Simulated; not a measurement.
# CaMg3Si4O12 (C2): Ca_Si (site 2), q = 0

One charge state (0) of a antisite in CaMg3Si4O12 (C2), run in a cell of 80 host atoms with 1 Si taken out and 1 Ca put in.

Program: an electronic-structure code. Level of theory: plane-wave PAW DFT, PBEsol; relaxation and single points of a defect supercell. Results are calculated unless marked as measured.

## (1) The starting structure

The cell holds 80 atoms: 5 Ca, 12 Mg, 15 Si and 48 O. Cell: a = 10.321 Å, b = 9.607 Å, c = 13.176 Å, α = 51.0°, β = 61.9°, γ = 82.7°. It derives from CaMg3Si4O12 (space group C2). Nearest the centre at fractional (0.444, 0.060, 0.647): Ca22 at 0.00 Å, O56 at 1.61 Å, O38 at 1.62 Å, O74 at 1.67 Å, O71 at 1.68 Å, Si26 at 3.08 Å, Si27 at 3.12 Å, Mg14 at 3.13 Å.

Known beforehand: the electronic dielectric constant, principal values (2.94, 2.96, 3.04), and the static one, principal values (7.02, 8.02, 8.51), from a response run on this crystal (DFPT, PBEsol) at that run's own cell.

The cell's shortest repeat is 9.6 Å.

## (2) Geometry, PBEsol

Each atom starts 0.05 Å or so off its site in a random direction. Forces are taken at one point at (¼, ¼, ¼).

q0.relax/input.yaml

```yaml
crystal:
  lattice:
    - [-1.56522574, 8.88673613, 5.01060885]
    - [8.16220748, 0.0, 5.06687067]
    - [9.72743322, 8.88673613, 0.05626182]
  atoms:
    - { symbol: Ca, position: [0.40057932, 0.09942068, 0.40057932] }
    - { symbol: Ca, position: [0.40057932, 0.09942068, 0.90057932] }
    - { symbol: Ca, position: [0.90057932, 0.59942068, 0.40057932] }
    - { symbol: Ca, position: [0.90057932, 0.59942068, 0.90057932] }
    - { symbol: Mg, position: [0.20434025, 0.29565975, 0.20434025] }
    - { symbol: Mg, position: [0.20434025, 0.29565975, 0.70434025] }
    - { symbol: Mg, position: [0.70434025, 0.79565975, 0.20434025] }
    - { symbol: Mg, position: [0.70434025, 0.79565975, 0.70434025] }
    - { symbol: Mg, position: [0.04814516, 0.95185484, 0.04814516] }
    - { symbol: Mg, position: [0.04814516, 0.95185484, 0.54814516] }
    - { symbol: Mg, position: [0.54814516, 0.45185484, 0.04814516] }
    - { symbol: Mg, position: [0.54814516, 0.45185484, 0.54814516] }
    - { symbol: Mg, position: [0.37229638, 0.62770362, 0.37229638] }
    - { symbol: Mg, position: [0.37229638, 0.62770362, 0.87229638] }
    - { symbol: Mg, position: [0.87229638, 0.12770362, 0.37229638] }
    - { symbol: Mg, position: [0.87229638, 0.12770362, 0.87229638] }
    - { symbol: Si, position: [0.14703778, 0.34875196, 0.44414835] }
    - { symbol: Si, position: [0.14703778, 0.34875196, 0.94414835] }
    - { symbol: Si, position: [0.64703778, 0.84875196, 0.44414835] }
    - { symbol: Si, position: [0.64703778, 0.84875196, 0.94414835] }
    - { symbol: Si, position: [0.44414835, 0.06006191, 0.14703778] }
    - { symbol: Si, position: [0.44414835, 0.06006191, 0.64703778] }
    - { symbol: Si, position: [0.94414835, 0.56006191, 0.14703778] }
    - { symbol: Si, position: [0.94414835, 0.56006191, 0.64703778] }
    - { symbol: Si, position: [0.10340743, 0.90791398, 0.30247224] }
    - { symbol: Si, position: [0.10340743, 0.90791398, 0.80247224] }
    - { symbol: Si, position: [0.60340743, 0.40791398, 0.30247224] }
    - { symbol: Si, position: [0.60340743, 0.40791398, 0.80247224] }
    - { symbol: Si, position: [0.30247224, 0.68620635, 0.10340743] }
    - { symbol: Si, position: [0.30247224, 0.68620635, 0.60340743] }
    - { symbol: Si, position: [0.80247224, 0.18620635, 0.10340743] }
    - { symbol: Si, position: [0.80247224, 0.18620635, 0.60340743] }
    - { symbol: O, position: [0.18391684, 0.2127018, 0.4063647] }
    - { symbol: O, position: [0.18391684, 0.2127018, 0.9063647] }
    - { symbol: O, position: [0.68391684, 0.7127018, 0.4063647] }
    - { symbol: O, position: [0.68391684, 0.7127018, 0.9063647] }
    - { symbol: O, position: [0.4063647, 0.19701666, 0.18391684] }
    - { symbol: O, position: [0.4063647, 0.19701666, 0.68391684] }
    - { symbol: O, position: [0.9063647, 0.69701666, 0.18391684] }
    - { symbol: O, position: [0.9063647, 0.69701666, 0.68391684] }
    - { symbol: O, position: [0.06554872, 0.04019463, 0.3446763] }
    - { symbol: O, position: [0.06554872, 0.04019463, 0.8446763] }
    - { symbol: O, position: [0.56554872, 0.54019463, 0.3446763] }
    - { symbol: O, position: [0.56554872, 0.54019463, 0.8446763] }
    - { symbol: O, position: [0.3446763, 0.54958035, 0.06554872] }
    - { symbol: O, position: [0.3446763, 0.54958035, 0.56554872] }
    - { symbol: O, position: [0.8446763, 0.04958035, 0.06554872] }
    - { symbol: O, position: [0.8446763, 0.04958035, 0.56554872] }
    - { symbol: O, position: [0.23958827, 0.37304052, 0.00408905] }
    - { symbol: O, position: [0.23958827, 0.37304052, 0.50408905] }
    - { symbol: O, position: [0.73958827, 0.87304052, 0.00408905] }
    - { symbol: O, position: [0.73958827, 0.87304052, 0.50408905] }
    - { symbol: O, position: [0.00408905, 0.38328216, 0.23958827] }
    - { symbol: O, position: [0.00408905, 0.38328216, 0.73958827] }
    - { symbol: O, position: [0.50408905, 0.88328216, 0.23958827] }
    - { symbol: O, position: [0.50408905, 0.88328216, 0.73958827] }
    - { symbol: O, position: [0.01344268, 0.90595329, 0.23249688] }
    - { symbol: O, position: [0.01344268, 0.90595329, 0.73249688] }
    - { symbol: O, position: [0.51344268, 0.40595329, 0.23249688] }
    - { symbol: O, position: [0.51344268, 0.40595329, 0.73249688] }
    - { symbol: O, position: [0.23249688, 0.84810715, 0.01344268] }
    - { symbol: O, position: [0.23249688, 0.84810715, 0.51344268] }
    - { symbol: O, position: [0.73249688, 0.34810715, 0.01344268] }
    - { symbol: O, position: [0.73249688, 0.34810715, 0.51344268] }
    - { symbol: O, position: [0.45978569, 0.79368823, 0.05974129] }
    - { symbol: O, position: [0.45978569, 0.79368823, 0.55974129] }
    - { symbol: O, position: [0.95978569, 0.29368823, 0.05974129] }
    - { symbol: O, position: [0.95978569, 0.29368823, 0.55974129] }
    - { symbol: O, position: [0.05974129, 0.68678478, 0.45978569] }
    - { symbol: O, position: [0.05974129, 0.68678478, 0.95978569] }
    - { symbol: O, position: [0.55974129, 0.18678478, 0.45978569] }
    - { symbol: O, position: [0.55974129, 0.18678478, 0.95978569] }
    - { symbol: O, position: [0.28693546, 0.96796815, 0.1809872] }
    - { symbol: O, position: [0.28693546, 0.96796815, 0.6809872] }
    - { symbol: O, position: [0.78693546, 0.46796815, 0.1809872] }
    - { symbol: O, position: [0.78693546, 0.46796815, 0.6809872] }
    - { symbol: O, position: [0.1809872, 0.56410919, 0.28693546] }
    - { symbol: O, position: [0.1809872, 0.56410919, 0.78693546] }
    - { symbol: O, position: [0.6809872, 0.06410919, 0.28693546] }
    - { symbol: O, position: [0.6809872, 0.06410919, 0.78693546] }
  supercell: [1, 1, 1]
  defects: [{ substitution: { at: 21, symbol: Ca } }]
basis:
  ecutwfc: 420
  xc_grid: 2
hamiltonian:
  xc: pbesol
kpoints:
  mp_grid: { grid: [1, 1, 1], shift: [0.25, 0.25, 0.25] }
scf:
  occupations: { method: fixed }
  max_iter: 100
output:
  forces: true
  charged_corrections:
    epsilon: [[2.95, 0.0, 0.03], [0.0, 2.96, 0.0], [0.03, 0.0, 3.03]]
    static_epsilon: [[8.32, 0.0, -0.49], [0.0, 8.02, 0.0], [-0.49, 0.0, 7.21]]
relax:
  f_tol: 0.02
  max_steps: 80
  random_displacement: { amplitude: 0.05, seed: 3650 }
checkpoint:
  write: "../q0.relax.run"
  compress: false
  write_wavefunctions: true
  write_every: 100000
```

On the command line:

```console
$ dft run input.yaml --threads 4 --pin off --max-ram 7536MiB --backend cpu --events-out ev --progress --plain --runs-dir out
```

Numbers of over 12 decimals in the logs are rounded to 6 here.

What it wrote:

```text
[... repeated set-up lines and file paths are left out, and long positions are rounded to six places ...]
Engine: dft, x86_64-unknown-linux-gnu
Pseudopotentials: kind: paw
Pseudopotential: Ca, paw, valence charge 10, recommended cutoff 420 eV (normal), Ca.paw
Pseudopotential: Mg, paw, valence charge 10, recommended cutoff 420 eV (normal), Mg.paw
Pseudopotential: Si, paw, valence charge 4, recommended cutoff 420 eV (normal), Si.paw
Pseudopotential: O, paw, valence charge 6, recommended cutoff 420 eV (normal), O.paw
Functional definition: PBEsol
  exchange = pbesol_x
  correlation = pbesol_c
Crystal: 80 atoms, lattice volume = 867.851 Å³
Basis set: ecut = 420 eV, 16945 PW (Γ), exchange–correlation on 144×144×180 points (8 copies of the dense FFT grid, shifted against one another)
Bands: 339, of which v1, the nominal top of the filled ones, is band 259 counted from 1 (258 counted from 0)
Symmetry: 1 space group operations
k-points: 1
Non-local potential: Ca, projectors of the file, l = 0: 3, l = 1: 2, l = 2: 2
Non-local potential: Mg, projectors of the file, l = 0: 3, l = 1: 2, l = 2: 1
Non-local potential: Si, projectors of the file, l = 0: 2, l = 1: 2, l = 2: 2
Non-local potential: O, projectors of the file, l = 0: 2, l = 1: 2, l = 2: 1
PAW form: soft (Blöchl's): semilocal exchange-correlation on the pseudo side does not see the compensation charge
PAW frozen core: Ca, regenerated for the run's functional, and the local potential with it (the file was generated under x = pbe(κ = 0.804, μ = 0.219515), c = pbe(β = 0.066725))
PAW frozen core: Mg, regenerated for the run's functional, and the local potential with it (the file was generated under x = pbe(κ = 0.804, μ = 0.219515), c = pbe(β = 0.066725))
PAW frozen core: Si, regenerated for the run's functional, and the local potential with it (the file was generated under x = pbe(κ = 0.804, μ = 0.219515), c = pbe(β = 0.066725))
PAW frozen core: O, regenerated for the run's functional, and the local potential with it (the file was generated under x = pbe(κ = 0.804, μ = 0.219515), c = pbe(β = 0.066725))
PAW one-centre angular grid: Ca, 110 points (default); XC on 64 Gauss nodes
PAW one-centre angular grid: Mg, 110 points (default); XC on 64 Gauss nodes
PAW one-centre angular grid: Si, 110 points (default); XC on 64 Gauss nodes
PAW one-centre angular grid: O, 110 points (default); XC on 64 Gauss nodes
Initial density: superposition of atomic densities (neutral atoms: chi_scale 0, normalization atom), corrected by the library's trained network
Initial wavefunctions: pseudopotential atomic-orbital guess
Functional: x = pbesol(κ = 0.804, μ = 0.123457), c = pbesol(β = 0.046)
SCF iter   1: F=—  HF=-68250.148216 eV  |F-HF|=—  |Δ(HF+E_count)|=         —  Δρ=2.36e-2  dr2=6.32e0  ethr=1.77e-3  ⟨swp⟩=4.0  Hψ=1043  notcnv=0  defer=78
preconditioner: auto → Resta (q_TF=auto, 2.503 Å⁻¹)  ε∞=3.4  [insulator: Δε(μ)=0.570 eV  Ē_g=16.381 eV  n_scr=224 (ndim 8)  ℏωp=25.6 eV  f_vac=0.009  ε∞_Penn≈3.4]
SCF iter   2: F=—  HF=-68248.799009 eV  |F-HF|=—  |Δ(HF+E_count)|=    1.35e0  Δρ=2.65e-2  dr2=5.23e0  ethr=1.22e-3  ⟨swp⟩=3.0  Hψ=557  notcnv=0  defer=78
SCF iter   3: F=—  HF=-68248.860361 eV  |F-HF|=—  |Δ(HF+E_count)|=   6.14e-2  Δρ=1.82e-2  dr2=2.87e0  ethr=1.01e-3  ⟨swp⟩=3.0  Hψ=556  notcnv=0  defer=78
SCF iter   4: F=—  HF=-68248.648525 eV  |F-HF|=—  |Δ(HF+E_count)|=   2.12e-1  Δρ=1.60e-2  dr2=2.40e0  ethr=5.53e-4  ⟨swp⟩=3.0  Hψ=411  notcnv=0  defer=77
SCF iter   5: F=—  HF=-68248.433136 eV  |F-HF|=—  |Δ(HF+E_count)|=   2.15e-1  Δρ=9.54e-3  dr2=7.04e-1  ethr=4.63e-4  ⟨swp⟩=3.0  Hψ=351  notcnv=0  defer=77
SCF iter   6: F=—  HF=-68248.383469 eV  |F-HF|=—  |Δ(HF+E_count)|=   4.97e-2  Δρ=1.75e-2  dr2=1.84e0  ethr=1.36e-4  ⟨swp⟩=3.0  Hψ=474  notcnv=0  defer=78  recentre
SCF iter   7: F=—  HF=-68248.333469 eV  |F-HF|=—  |Δ(HF+E_count)|=   5.00e-2  Δρ=4.27e-3  dr2=1.19e-1  ethr=1.36e-4  ⟨swp⟩=2.0  Hψ=348  notcnv=0  defer=78
SCF iter   8: F=—  HF=-68248.320163 eV  |F-HF|=—  |Δ(HF+E_count)|=   1.33e-2  Δρ=5.51e-3  dr2=1.84e-1  ethr=2.30e-5  ⟨swp⟩=2.0  Hψ=410  notcnv=0  defer=78
SCF iter   9: F=—  HF=-68248.313309 eV  |F-HF|=—  |Δ(HF+E_count)|=   6.85e-3  Δρ=2.75e-3  dr2=3.71e-2  ethr=2.30e-5  ⟨swp⟩=2.0  Hψ=265  notcnv=0  defer=78
SCF iter  10: F=—  HF=-68248.310240 eV  |F-HF|=—  |Δ(HF+E_count)|=   3.07e-3  Δρ=1.24e-3  dr2=6.10e-3  ethr=7.17e-6  ⟨swp⟩=2.0  Hψ=265  notcnv=0  defer=78
SCF iter  11: F=—  HF=-68248.310304 eV  |F-HF|=—  |Δ(HF+E_count)|=   6.40e-5  Δρ=4.41e-3  dr2=7.24e-2  ethr=1.18e-6  ⟨swp⟩=2.0  Hψ=547  notcnv=0  defer=77
SCF iter  12: F=—  HF=-68248.309631 eV  |F-HF|=—  |Δ(HF+E_count)|=   6.73e-4  Δρ=1.35e-3  dr2=1.04e-2  ethr=1.18e-6  ⟨swp⟩=2.0  Hψ=472  notcnv=0  defer=77
SCF iter  13: F=—  HF=-68248.309794 eV  |F-HF|=—  |Δ(HF+E_count)|=   1.63e-4  Δρ=3.94e-3  dr2=8.99e-2  ethr=1.18e-6  ⟨swp⟩=1.0  Hψ=264  notcnv=0  defer=77  recentre
SCF iter  14: F=—  HF=-68248.309672 eV  |F-HF|=—  |Δ(HF+E_count)|=   1.22e-4  Δρ=2.99e-3  dr2=5.21e-2  ethr=1.18e-6  ⟨swp⟩=1.0  Hψ=264  notcnv=0  defer=77
SCF iter  15: F=—  HF=-68248.309287 eV  |F-HF|=—  |Δ(HF+E_count)|=   3.85e-4  Δρ=5.30e-4  dr2=1.16e-3  ethr=1.18e-6  ⟨swp⟩=1.0  Hψ=264  notcnv=0  defer=77
SCF iter  16: F=—  HF=-68248.310037 eV  |F-HF|=—  |Δ(HF+E_count)|=   7.50e-4  Δρ=6.32e-3  dr2=2.23e-1  ethr=2.25e-7  ⟨swp⟩=1.0  Hψ=264  notcnv=0  defer=77  recentre
SCF iter  17: F=—  HF=-68248.309239 eV  |F-HF|=—  |Δ(HF+E_count)|=   7.99e-4  Δρ=1.14e-3  dr2=7.02e-3  ethr=2.25e-7  ⟨swp⟩=1.0  Hψ=264  notcnv=0  defer=77
SCF iter  18: F=—  HF=-68248.309229 eV  |F-HF|=—  |Δ(HF+E_count)|=   9.48e-6  Δρ=4.79e-4  dr2=1.25e-3  ethr=2.25e-7  ⟨swp⟩=1.0  Hψ=264  notcnv=0  defer=77
SCF iter  19: F=—  HF=-68248.309194 eV  |F-HF|=—  |Δ(HF+E_count)|=   3.52e-5  Δρ=2.72e-4  dr2=3.10e-4  ethr=2.25e-7  ⟨swp⟩=1.0  Hψ=264  notcnv=0  defer=77
SCF iter  20: F=—  HF=-68248.309192 eV  |F-HF|=—  |Δ(HF+E_count)|=   1.55e-6  Δρ=1.03e-3  dr2=5.93e-3  ethr=5.99e-8  ⟨swp⟩=1.0  Hψ=264  notcnv=0  defer=77  recentre
SCF iter  21: F=—  HF=-68248.309185 eV  |F-HF|=—  |Δ(HF+E_count)|=   7.37e-6  Δρ=7.82e-4  dr2=3.64e-3  ethr=5.99e-8  ⟨swp⟩=1.0  Hψ=264  notcnv=0  defer=77
SCF iter  22: F=—  HF=-68248.309170 eV  |F-HF|=—  |Δ(HF+E_count)|=   1.51e-5  Δρ=1.30e-4  dr2=9.66e-5  ethr=5.99e-8  ⟨swp⟩=1.0  Hψ=264  notcnv=0  defer=77
SCF iter  23: F=—  HF=-68248.309169 eV  |F-HF|=—  |Δ(HF+E_count)|=   7.11e-7  Δρ=5.30e-4  dr2=1.66e-3  ethr=1.86e-8  ⟨swp⟩=1.0  Hψ=264  notcnv=0  defer=77  recentre
SCF iter  24: F=—  HF=-68248.309166 eV  |F-HF|=—  |Δ(HF+E_count)|=   3.23e-6  Δρ=2.32e-4  dr2=3.12e-4  ethr=1.86e-8  ⟨swp⟩=1.0  Hψ=264  notcnv=0  defer=77
[...]
relax step   4: F+E_penalty+E_count = -68260.04862248 eV  Δ(F+E_penalty+E_count) = -1.138e0 eV  max|allowed force component| = 4.800e-1 eV/Å  Δτ_max = 0.1949 Å  (21 SCF iters, dr2 threshold 1.00e-4 eV, accepted)
relax step   5: F+E_penalty+E_count = -68260.32405792 eV  Δ(F+E_penalty+E_count) = -2.754e-1 eV  max|allowed force component| = 4.992e-1 eV/Å  Δτ_max = 0.2000 Å  (16 SCF iters, dr2 threshold 1.44e-5 eV, accepted)
relax step   6: F+E_penalty+E_count = -68260.46469631 eV  Δ(F+E_penalty+E_count) = -1.406e-1 eV  max|allowed force component| = 3.675e-1 eV/Å  Δτ_max = 0.1922 Å  (14 SCF iters, dr2 threshold 1.56e-5 eV, accepted)
relax step   7: F+E_penalty+E_count = -68260.50849760 eV  Δ(F+E_penalty+E_count) = -4.380e-2 eV  max|allowed force component| = 3.365e-1 eV/Å  Δτ_max = 0.2000 Å  (21 SCF iters, dr2 threshold 7.32e-5 eV, accepted)
relax step   8: F+E_penalty+E_count = -68260.47704814 eV  Δ(F+E_penalty+E_count) = +3.145e-2 eV  max|allowed force component| = 4.451e-1 eV/Å  Δτ_max = 0.2000 Å  (16 SCF iters, dr2 threshold 6.14e-5 eV, rejected (line search))
relax step   9: F+E_penalty+E_count = -68260.57356963 eV  Δ(F+E_penalty+E_count) = -6.507e-2 eV  max|allowed force component| = 1.134e-1 eV/Å  Δτ_max = 0.0909 Å  (25 SCF iters, accepted)
relax step  10: F+E_penalty+E_count = -68260.58090583 eV  Δ(F+E_penalty+E_count) = -7.336e-3 eV  max|allowed force component| = 5.226e-2 eV/Å  Δτ_max = 0.0473 Å  (18 SCF iters, dr2 threshold 1.46e-6 eV, accepted)
relax step  11: F+E_penalty+E_count = -68260.58314369 eV  Δ(F+E_penalty+E_count) = -2.238e-3 eV  max|allowed force component| = 3.060e-2 eV/Å  Δτ_max = 0.0169 Å  (17 SCF iters, accepted)
relax step  12: F+E_penalty+E_count = -68260.58274575 eV  Δ(F+E_penalty+E_count) = +3.979e-4 eV  max|allowed force component| = 3.681e-2 eV/Å  Δτ_max = 0.0262 Å  (17 SCF iters, rejected (line search))
SCF iter   1: F=—  HF=-68260.585444 eV  |F-HF|=—  |Δ(HF+E_count)|=         —  Δρ=1.59e-3  dr2=2.17e-2  ethr=1.94e-5  ⟨swp⟩=5.0  Hψ=566  notcnv=0  defer=78
SCF iter   2: F=—  HF=-68260.601240 eV  |F-HF|=—  |Δ(HF+E_count)|=   1.58e-2  Δρ=6.80e-3  dr2=3.95e-1  ethr=4.20e-6  ⟨swp⟩=2.0  Hψ=527  notcnv=0  defer=78  recentre
SCF iter   3: F=—  HF=-68260.585111 eV  |F-HF|=—  |Δ(HF+E_count)|=   1.61e-2  Δρ=1.57e-3  dr2=2.46e-2  ethr=4.20e-6  ⟨swp⟩=2.0  Hψ=443  notcnv=0  defer=78
SCF iter   4: F=—  HF=-68260.584363 eV  |F-HF|=—  |Δ(HF+E_count)|=   7.47e-4  Δρ=9.27e-4  dr2=7.25e-3  ethr=4.20e-6  ⟨swp⟩=2.0  Hψ=264  notcnv=0  defer=77
SCF iter   5: F=—  HF=-68260.584056 eV  |F-HF|=—  |Δ(HF+E_count)|=   3.07e-4  Δρ=7.39e-4  dr2=3.11e-3  ethr=1.40e-6  ⟨swp⟩=1.0  Hψ=263  notcnv=0  defer=76
SCF iter   6: F=—  HF=-68260.583913 eV  |F-HF|=—  |Δ(HF+E_count)|=   1.43e-4  Δρ=4.98e-4  dr2=2.68e-3  ethr=5.99e-7  ⟨swp⟩=2.0  Hψ=440  notcnv=0  defer=76
SCF iter   7: F=—  HF=-68260.583819 eV  |F-HF|=—  |Δ(HF+E_count)|=   9.42e-5  Δρ=1.54e-4  dr2=1.26e-4  ethr=5.18e-7  ⟨swp⟩=1.0  Hψ=263  notcnv=0  defer=76
SCF iter   8: F=—  HF=-68260.583768 eV  |F-HF|=—  |Δ(HF+E_count)|=   5.07e-5  Δρ=6.77e-5  dr2=3.45e-5  ethr=2.44e-8  ⟨swp⟩=2.0  Hψ=441  notcnv=0  defer=76
SCF iter   9: F=—  HF=-68260.583912 eV  |F-HF|=—  |Δ(HF+E_count)|=   1.44e-4  Δρ=3.37e-5  dr2=7.31e-6  ethr=6.66e-9  ⟨swp⟩=2.0  Hψ=470  notcnv=0  defer=76
SCF iter  10: F=—  HF=-68260.583912 eV  |F-HF|=—  |Δ(HF+E_count)|=   4.68e-8  Δρ=1.49e-5  dr2=1.22e-6  ethr=1.41e-9  ⟨swp⟩=2.0  Hψ=450  notcnv=0  defer=76
SCF iter  11: F=—  HF=-68260.583912 eV  |F-HF|=—  |Δ(HF+E_count)|=   2.43e-7  Δρ=9.17e-6  dr2=4.39e-7  ethr=2.35e-10  ⟨swp⟩=2.0  Hψ=408  notcnv=0  defer=76
SCF iter  12: F=—  HF=-68260.583912 eV  |F-HF|=—  |Δ(HF+E_count)|=   1.13e-7  Δρ=1.30e-5  dr2=1.09e-6  ethr=8.48e-11  ⟨swp⟩=2.0  Hψ=441  notcnv=0  defer=76  recentre
SCF iter  13: F=—  HF=-68260.583912 eV  |F-HF|=—  |Δ(HF+E_count)|=   2.64e-8  Δρ=7.24e-6  dr2=4.51e-7  ethr=8.48e-11  ⟨swp⟩=2.0  Hψ=267  notcnv=0  defer=76
SCF iter  14: F=-68260.583912 eV  HF=-68260.583912 eV  |F-HF|=6.11e-8  |Δ(HF+E_count)|=   9.05e-9  Δρ=3.14e-6  dr2=8.31e-8  ethr=1.93e-11  ⟨swp⟩=2.0  Hψ=854  notcnv=0
SCF 13 converged in 14 iterations: F = -68260.583912 eV  dr2 = 8.31e-8
relax step  13: F+E_penalty+E_count = -68260.58391215 eV  Δ(F+E_penalty+E_count) = -7.685e-4 eV  max|allowed force component| = 6.961e-3 eV/Å  Δτ_max = 0.0091 Å  (14 SCF iters, accepted)
NSCF: frozen V_eff on 1 k-points
the band table was solved once a step of the walk had ended and its energy, with any forces and stress, was formed, with the checks that follow a solve (1538 applications of the Hamiltonian). They found nothing against the state; [...]
SCF converged after 14 iterations
Free energy (F): -68260.583912 eV
Harris-Foulkes:  -68260.583912 eV  (|F-HF|=6.11e-8)
Internal energy: -68260.583912 eV  (E = F + TS)
E sigma→0 (E₀):  -68260.583912 eV
Fermi energy:    5.873522 eV
--- Per-component energies (eV) ---
  E_band       = -4853.916785
  E_kinetic    = 11531.447406
  E_local      = -40284.413070  (includes V_loc(G=0)·N_el)
  E_nonlocal   = 4159.187549
  E_hartree    = 14366.733889
  E_xc         = -5402.639834
  E_vxc        = -6570.898363  (∫ρ·V_xc dr)
  E_paw        = -22382.262357  (= ΣΔE_a)
  E_vpaw       = -2422.831346  (= ΣTr[D̂ρ^β])
  E_aug_tail   = 0.120824  (compensation charges beyond the density's cutoff)
  E_ewald      = -30252.225868
  E_core_change = 3.467548  (= ΣΔE_core)
  E_smearing   = -0.000000  (= −TS)
  E_closure    = -0.000000  (closes the sum)
  Σ components = -68260.583912   (vs F -68260.583912, Δ=0.00e0)
--- Forces (eV/Å), atoms counted from 1 ---
  atom   1  Ca    -0.00024205    -0.00220716     0.00002664
  atom   2  Ca     0.00695924    -0.00282330    -0.00016316
  [... 9 atoms left out ...]
  atom  12  Mg    -0.00036206    -0.00007712     0.00350320
  [... 1 atom left out ...]
  atom  14  Mg    -0.00093753    -0.00187627    -0.00188510
  [... 7 atoms left out ...]
  atom  22  Ca    -0.00329423    -0.00065207    -0.00130074
  [... 3 atoms left out ...]
  atom  26  Si    -0.00325893     0.00086710     0.00104075
  atom  27  Si    -0.00070240     0.00194852    -0.00164383
  [... 10 atoms left out ...]
  atom  38  O      0.00159129    -0.00027943    -0.00055851
  [... 17 atoms left out ...]
  atom  56  O     -0.00224350    -0.00002187    -0.00163447
  [... 7 atoms left out ...]
  atom  64  O     -0.00307783    -0.00067438    -0.00048062
  [... 6 atoms left out ...]
  atom  71  O      0.00344739     0.00077125     0.00054683
  [... 2 atoms left out ...]
  atom  74  O     -0.00045590    -0.00122903    -0.00106892
  [... 6 atoms left out ...]
  max |Σ_I F_I| component: 1.21e-4 eV/Å
--- Band table (eV) ---
  k-point 0: bands = ["-66.7656", "-66.7321", "-66.6069", "-66.3536", [... 331 left out ...] "16.8543", "16.8872", "16.9606", "16.9821"]
--- Relaxed structure (13 steps of the walk, 11 accepted, 0 SCFs on fresh bases) ---
  F+E_penalty+E_count = -68260.58391215 eV   max|allowed force component| = 6.961e-3 eV/Å
  atoms:
    - { symbol: Ca, position: [0.394141, 0.100270, 0.412449] }
    - { symbol: Ca, position: [0.388406, 0.102073, 0.916817] }
    [... 9 atoms left out ...]
    - { symbol: Mg, position: [0.545654, 0.467629, 0.550370] }
    [... 1 atom left out ...]
    - { symbol: Mg, position: [0.362771, 0.602223, 0.883653] }
    [... 7 atoms left out ...]
    - { symbol: Ca, position: [0.489200, 0.080060, 0.643680] }
    [... 3 atoms left out ...]
    - { symbol: Si, position: [0.117529, 0.916058, 0.787343] }
    - { symbol: Si, position: [0.632427, 0.420424, 0.279702] }
    [... 10 atoms left out ...]
    - { symbol: O, position: [0.388849, 0.239098, 0.695905] }
    [... 17 atoms left out ...]
    - { symbol: O, position: [0.503665, 0.818473, 0.784423] }
    [... 7 atoms left out ...]
    - { symbol: O, position: [0.720562, 0.341794, 0.526847] }
    [... 6 atoms left out ...]
    - { symbol: O, position: [0.647177, 0.218070, 0.403643] }
    [... 2 atoms left out ...]
    - { symbol: O, position: [0.293162, 0.982950, 0.659616] }
    [... 6 atoms left out ...]
```

Wall time 4.1 min (4 threads of Intel Xeon Platinum 8175M at 2.50GHz (Skylake/Cascade Lake), shared host); peak memory 2 GiB; 15 min of CPU time.

(Part 1 of 2 ends here.)

[Logs are printed without paths, hosts, clocks, repeated set-up lines and the standing remarks that a program may print on its own settings, such as how far it seeks lower states.]

[Hosts, paths, dates, database ids (printed as entryN), source tags and the programs' standing remarks are cut or masked in the printed files.]

[A defect's name tells the site on which it was built; relaxed atoms can leave that site.]

[For some hosts the program warned that the k-mesh of the response run may be too coarse for force constants and the static dielectric constant; such warnings are not shown here.]
